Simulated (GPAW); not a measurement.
## BaS: optical spectrum from first principles

Wanted: where BaS starts to absorb, how strongly, and its refractive index.

Program: GPAW 26.7.0. Level of theory: DFT, PBE, plane-wave PAW (GPAW data sets), scalar-relativistic, RPA, optical limit. Results are calculated unless marked as measured.

### 1. The starting structure

It takes space group Fm-3m (No. 225, cubic). Conventional cell: a = 6.388 Å, b = 6.388 Å, c = 6.388 Å, α = 90.00°, β = 90.00°, γ = 90.00°. Nearest to Ba lie 6 S at 3.19 Å. S has 6 Ba at 3.19 Å nearest. Farther neighbours and most contacts between anions are not listed.

As a file:

```xyz
2
Lattice="0.0000 3.1938 3.1938 3.1938 0.0000 3.1938 3.1938 3.1938 0.0000" Properties=species:S:1:pos:R:3 pbc="T T T"
Ba    0.0000    0.0000    0.0000
S     3.1938    3.1938    3.1938
```

### 2. Dielectric function, RPA

Local fields let the induced charge screen the field inside the cell, which as a rule lowers ε, most along directions where the density is uneven.

df.py

```python
from gpaw.response.df import DielectricFunction

df = DielectricFunction('full.gpw', frequencies={'type': 'nonlinear', 'domega0': 0.03, 'omega2': 8},
                        ecut=50,
                        eta=0.15,
                        nbands=39,
                        txt='df.txt')
for direction in ['x']:
    df.get_dielectric_function(xc='RPA', direction=direction, filename=f'df_{direction}.csv')
```

Command:

```sh
> OMP_NUM_THREADS=1 python df.py
```

Before running: what should come out for the electronic dielectric constant ε∞, mean over x, y and z (RPA); and main peak of Im epsilon, first axis?

At this level (PBE, RPA) BaS has ε∞ = 4.49 and n = 2.14 at 1550 nm, and Im ε peaks at 6.8 eV. Local fields change the static value along x from 5.29 to 4.49 (-15 %). Distinct maxima of Im ε, read by a parabola through the highest points, lie at 5.55 eV (5.3), 6.23 eV (6.1), 6.83 eV (6.4) and 9.32 eV (2.1).

* electronic dielectric constant ε∞, mean over x, y and z (by symmetry where fewer were run) (RPA): 4.49
* main peak of Im epsilon, first axis: 6.83 eV
* centre of weight of the strongest loss peak in the window, first axis: 11.1 eV

Excitons and phonon-assisted transitions are missing; PBE gaps are as a rule too small, which pulls the onset down and ε∞ up. Spin-orbit coupling is left out although heavy atoms are present. The sum runs over mesh points, so small or evenly spaced maxima can still be ripples of the mesh.

Measured cost of this study's runs, whether or not they are used above (GPAW, PBE, BaS, 2 atoms, cutoff 500 eV), all on 1 thread of Arm Neoverse V1, shared host:

| run | k-mesh | local-field cutoff | wall time |
| --- | --- | --- | --- |
| SCF | 6×6×6 | – | 6.3 s |
| states at fixed density | 9×9×9 | – | 68 s |
| dielectric function | 9×9×9 | 50 eV | 9.8 s |

Each time is that of one step. Some steps read the files of earlier runs, which need not all be listed here.

[Machine, clock and banner lines and Python warnings are left out of the logs.]

[Logs are printed without paths, hosts, clocks, repeated set-up lines and the standing remarks that a program may print on its own settings, such as how far it seeks lower states.]

[Hosts, paths, dates, database ids (printed as entryN), source tags and the programs' standing remarks are cut or masked in the printed files.]
